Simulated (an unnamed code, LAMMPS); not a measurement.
# An extra electron or hole in a frame of Li+ BF4- in ethylene carbonate and dimethyl sulfoxide and propylene carbonate from 300 K (188 atoms)

Does an extra electron or hole in a frame of Li+ BF4- in ethylene carbonate and dimethyl sulfoxide and propylene carbonate from 300 K (188 atoms) stay spread out, or do the atoms trap it?

Calculated with the unnamed code; Kohn-Sham DFT, PBEsol, PAW (set soft_2), plane waves.

## (1) The starting structure

The cell holds 188 atoms: 44 C, 34 O, 76 H, 4 S, 5 B, 20 F and 5 Li. Cell: a = 12.996 Å, b = 12.996 Å, c = 12.996 Å, α = 90.0°, β = 90.0°, γ = 90.0°. 4 ethylene carbonate, 4 dimethyl sulfoxide, 6 propylene carbonate, 5 Li+, 5 BF4- placed at random, at 1.32 g/cm³; overlaps pushed apart, then 10 ps at 550 K with stiff harmonic cages for PF6 and BF4 with UFF radii; Joung-Cheatham ions (J. Phys. Chem. B 112, 9020 (2008)); MMFF94 bonds, angles, torsions, charges and radii (Halgren, J. Comput. Chem. 17, 490 (1996)) in harmonic and 12-6 forms; charges of ions scaled by 0.8. Snapshot after 30 ps at 300 K and fixed volume.

What the set-up can't give: The network of contacts between molecules at the start is that of the classical potential that made the cell, and needn't be the one that DFT or experiment would give. Only the Γ point is sampled, in a cell whose shortest periodic width is 13 Å. The liquid is relaxed first, so the results are those of a frozen frame at zero temperature.

## (2) Single point at the start

A single point comes first, to see the forces before anything moves.

Input file input.yaml:

```yaml
crystal:
  lattice:
    - [12.99565, 0.0, 0.0]
    - [0.0, 12.99565, 0.0]
    - [0.0, 0.0, 12.99565]
  atoms:
    - { symbol: C, position: [0.9278, 0.50783, 0.48119] }
    - { symbol: C, position: [0.00685, 0.59175, 0.43885] }
    - { symbol: C, position: [0.95153, 0.67022, 0.37694] }
    - { symbol: O, position: [0.9426, 0.61463, 0.28093] }
    - { symbol: C, position: [0.02917, 0.55441, 0.27408] }
    - { symbol: O, position: [0.06617, 0.52071, 0.19717] }
    - { symbol: O, position: [0.07353, 0.54762, 0.36546] }
    - { symbol: H, position: [0.89013, 0.46939, 0.41596] }
    - { symbol: H, position: [0.97207, 0.44845, 0.52454] }
    - { symbol: H, position: [0.85789, 0.53886, 0.525] }
    - { symbol: H, position: [0.05613, 0.62527, 0.5] }
    - { symbol: H, position: [0.8775, 0.69312, 0.40162] }
    - { symbol: H, position: [0.99064, 0.74458, 0.36556] }
    - { symbol: C, position: [0.91977, 0.12534, 0.96358] }
    - { symbol: C, position: [0.83317, 0.04577, 0.95472] }
    - { symbol: C, position: [0.76461, 0.05286, 0.86589] }
    - { symbol: O, position: [0.68825, 0.12657, 0.90023] }
    - { symbol: C, position: [0.67951, 0.10439, 0.00427] }
    - { symbol: O, position: [0.61518, 0.13245, 0.06645] }
    - { symbol: O, position: [0.76684, 0.06489, 0.04053] }
    - { symbol: H, position: [0.96157, 0.10982, 0.03819] }
    - { symbol: H, position: [0.97381, 0.12686, 0.8943] }
    - { symbol: H, position: [0.8872, 0.1974, 0.98404] }
    - { symbol: H, position: [0.8639, 0.97036, 0.95414] }
    - { symbol: H, position: [0.7965, 0.07726, 0.79046] }
    - { symbol: H, position: [0.72463, 0.97982, 0.85601] }
    - { symbol: C, position: [0.59918, 0.48247, 0.69617] }
    - { symbol: C, position: [0.61703, 0.3986, 0.77465] }
    - { symbol: C, position: [0.72088, 0.38401, 0.81707] }
    - { symbol: O, position: [0.7631, 0.31847, 0.74099] }
    - { symbol: C, position: [0.68233, 0.26337, 0.69877] }
    - { symbol: O, position: [0.69558, 0.19082, 0.64637] }
    [... 150 atom lines left out ...]
    - { symbol: F, position: [0.10163, 0.41165, 0.7774] }
    - { symbol: Li, position: [0.44966, 0.76496, 0.46286] }
    - { symbol: Li, position: [0.23902, 0.3469, 0.77133] }
    - { symbol: Li, position: [0.03846, 0.3989, 0.09621] }
    - { symbol: Li, position: [0.06829, 0.0, 0.28255] }
    - { symbol: Li, position: [0.17021, 0.96753, 0.61978] }
kpoints:
  mp_grid: { grid: [1, 1, 1] }
hamiltonian:
  xc: pbesol
scf:
  occupations: { method: fixed }
output:
  forces: true
```

On the command line:

```sh
$ dft run input.yaml --threads 4 --pin off --max-ram 8192MiB --backend cpu --events-out ev --progress --plain --runs-dir out
```

Numbers of over 12 decimals in the logs are rounded to 6 here.

Log:

```text
Engine: dft, x86_64-unknown-linux-gnu
Pseudopotentials: kind: paw
Pseudopotential: C, paw, valence charge 4, recommended cutoff 420 eV (normal), C.paw
Pseudopotential: O, paw, valence charge 6, recommended cutoff 420 eV (normal), O.paw
Pseudopotential: H, paw, valence charge 1, recommended cutoff 420 eV (normal), H.paw
Pseudopotential: S, paw, valence charge 6, recommended cutoff 420 eV (normal), S.paw
Pseudopotential: B, paw, valence charge 3, recommended cutoff 420 eV (normal), B.paw
Pseudopotential: F, paw, valence charge 7, recommended cutoff 420 eV (normal), F.paw
Pseudopotential: Li, paw, valence charge 3, recommended cutoff 420 eV (normal), Li.paw
[... 3 lines on functional and potentials left out ...]
Crystal: 188 atoms, lattice volume = 2194.795 Å³
Basis set: ecut = 420 eV, 42931 PW (Γ), exchange–correlation on 180×180×180 points (8 copies of the dense FFT grid, shifted against one another)
Bands: 513, of which v1, the nominal top of the filled ones, is band 325 counted from 1 (324 counted from 0)
Symmetry: 1 space group operations
Space group: P1 (ITA 1), of the structure as read, at distance tolerance 1.3e-4 Å
k-points: 1
[... 20 lines on functional and potentials left out ...]
Initial density: superposition of atomic densities (neutral atoms: chi_scale 0, normalization atom), corrected by the library's trained network
Initial wavefunctions: pseudopotential atomic-orbital guess
Functional: x = pbesol(κ = 0.804, μ = 0.123457), c = pbesol(β = 0.046)
SCF iter   1: F=—  HF=-52455.280398 eV  |F-HF|=—  |Δ(HF+E_count)|=         —  Δρ=8.25e-3  dr2=1.36e0  ethr=1.77e-3  ⟨swp⟩=5.0  Hψ=1639  notcnv=0  defer=184
preconditioner: auto → Resta (q_TF=auto, 2.227 Å⁻¹)  ε∞=2.5  [insulator: Δε(μ)=4.107 eV  Ē_g=16.101 eV  n_scr=436 (ndim 8)  ℏωp=19.5 eV  f_vac=0.279  ε∞_Penn≈2.5]
SCF iter   2: F=—  HF=-52454.945256 eV  |F-HF|=—  |Δ(HF+E_count)|=   3.35e-1  Δρ=3.18e-3  dr2=2.26e-1  ethr=2.10e-4  ⟨swp⟩=2.0  Hψ=763  notcnv=0  defer=184
SCF iter   3: F=—  HF=-52454.916073 eV  |F-HF|=—  |Δ(HF+E_count)|=   2.92e-2  Δρ=1.36e-3  dr2=6.53e-2  ethr=3.48e-5  ⟨swp⟩=3.0  Hψ=606  notcnv=0  defer=99
automatic band count: iteration 3 solves 426 bands in place of 513: the levels show a gap, and the empty bands left out lie too high to hold charge; the band table lists the bands solved (type scf.n_extra_bands for more)
SCF iter   4: F=—  HF=-52454.909318 eV  |F-HF|=—  |Δ(HF+E_count)|=   6.76e-3  Δρ=7.16e-4  dr2=1.32e-2  ethr=1.01e-5  ⟨swp⟩=3.0  Hψ=607  notcnv=0  defer=99
SCF iter   5: F=—  HF=-52454.908121 eV  |F-HF|=—  |Δ(HF+E_count)|=   1.20e-3  Δρ=3.19e-4  dr2=2.42e-3  ethr=2.03e-6  ⟨swp⟩=2.0  Hψ=729  notcnv=0  defer=99
SCF iter   6: F=—  HF=-52454.908195 eV  |F-HF|=—  |Δ(HF+E_count)|=   7.42e-5  Δρ=9.29e-5  dr2=2.43e-4  ethr=3.73e-7  ⟨swp⟩=2.0  Hψ=621  notcnv=0  defer=99
SCF iter   7: F=—  HF=-52454.908288 eV  |F-HF|=—  |Δ(HF+E_count)|=   9.32e-5  Δρ=5.35e-5  dr2=5.33e-5  ethr=3.74e-8  ⟨swp⟩=2.0  Hψ=650  notcnv=0  defer=98
SCF iter   8: F=—  HF=-52454.908834 eV  |F-HF|=—  |Δ(HF+E_count)|=   5.46e-4  Δρ=1.98e-5  dr2=7.78e-6  ethr=8.21e-9  ⟨swp⟩=2.0  Hψ=749  notcnv=0  defer=98
SCF iter   9: F=—  HF=-52454.908837 eV  |F-HF|=—  |Δ(HF+E_count)|=   3.01e-6  Δρ=6.99e-6  dr2=1.06e-6  ethr=1.20e-9  ⟨swp⟩=2.0  Hψ=650  notcnv=0  defer=98
SCF iter  10: F=—  HF=-52454.908837 eV  |F-HF|=—  |Δ(HF+E_count)|=   6.12e-7  Δρ=2.92e-6  dr2=1.77e-7  ethr=1.64e-10  ⟨swp⟩=2.0  Hψ=653  notcnv=0  defer=98
SCF iter  11: F=-52454.908837 eV  HF=-52454.908837 eV  |F-HF|=7.28e-9  |Δ(HF+E_count)|=   8.20e-8  Δρ=1.10e-6  dr2=2.82e-8  ethr=1.54e-11  ⟨swp⟩=4.0  Hψ=1312  notcnv=0
SCF 1 converged in 11 iterations: F = -52454.908837 eV  dr2 = 2.82e-8
  greatest PAW one-centre occupation: 1.000 electrons in one spin orbital (limit 2), on the Li atom at site 184 (counted from 0), in its partial waves of l = 0
SCF converged after 11 iterations
Free energy (F): -52454.908837 eV
Harris-Foulkes:  -52454.908837 eV  (|F-HF|=7.28e-9)
Internal energy: -52454.908837 eV  (E = F + TS)
E sigma→0 (E₀):  -52454.908837 eV
Fermi energy:    0.158168 eV
--- Per-component energies (eV) ---
  E_band       = -5995.221962
  E_kinetic    = 15904.520409
  E_local      = -59622.267854  (includes V_loc(G=0)·N_el)
  E_nonlocal   = 4454.283350
  E_hartree    = 22748.722506
  E_xc         = -7371.672130
  E_vxc        = -9233.246325  (∫ρ·V_xc dr)
  E_paw        = -16119.669000  (= ΣΔE_a)
  E_vpaw       = -2995.979216  (= ΣTr[D̂ρ^β])
  E_aug_tail   = 0.024166  (compensation charges beyond the density's cutoff)
  E_ewald      = -12452.148699
  E_core_change = 3.298416  (= ΣΔE_core)
  E_smearing   = -0.000000  (= −TS)
  E_closure    = 0.000000  (closes the sum)
  Σ components = -52454.908837   (vs F -52454.908837, Δ=0.00e0)
--- Forces (eV/Å), atoms counted from 1 ---
  atom   1  C      0.39848028     0.61010559     0.14417284
  atom   2  C     -1.43987342    -0.36823616     2.48070923
  atom   3  C      0.43004544     0.32689965    -0.67843645
  atom   4  O      0.91918373    -0.17224747    -0.88556977
  atom   5  C     -0.91531956     1.80075188     0.99986343
  atom   6  O      0.21895287    -0.96094765    -1.57013995
  atom   7  O      0.76679009    -0.93002391    -0.06678303
  atom   8  H      0.18956443    -0.04446790    -0.28601488
  atom   9  H     -0.42577807     0.38880493    -0.01944749
  atom  10  H      1.49021020    -0.09386977    -0.31894393
  atom  11  H     -0.42556714    -0.20422975    -0.15080403
  atom  12  H     -1.52698864    -0.20563427     0.66266177
  atom  13  H      0.61595840    -0.17075204    -0.27499439
  atom  14  C      0.98935640    -1.57086610     0.29745219
[...]
atom 187  Li     0.06769272     0.44225395     0.14587570
  atom 188  Li    -0.21055288    -0.32578780    -0.39243902
  max |Σ_I F_I| component: 1.78e-4 eV/Å
```

Wall time 21 s (4 threads of Intel Xeon Platinum 8488C (Sapphire Rapids), shared host); peak memory 3.1 GiB.

The column dr2 measures how far the density is from self-consistency, as an energy; F and HF (Harris–Foulkes) agree once it is small.

The r.m.s. force at the start is 0.92 eV/Å.

[end of part 1 of 5]

[Logs are printed without paths, hosts, clocks, repeated set-up lines and the standing remarks that a program may print on its own settings, such as how far it seeks lower states.]

[Hosts, paths, dates, database ids (printed as entryN), source tags and the programs' standing remarks are cut or masked in the printed files.]

[The MMFF94 radii named for the starting cell were scaled by 0.96; in molecules described by MMFF94, hydrogen bound to N, O or S took a small fixed 12-6 site in their place.]
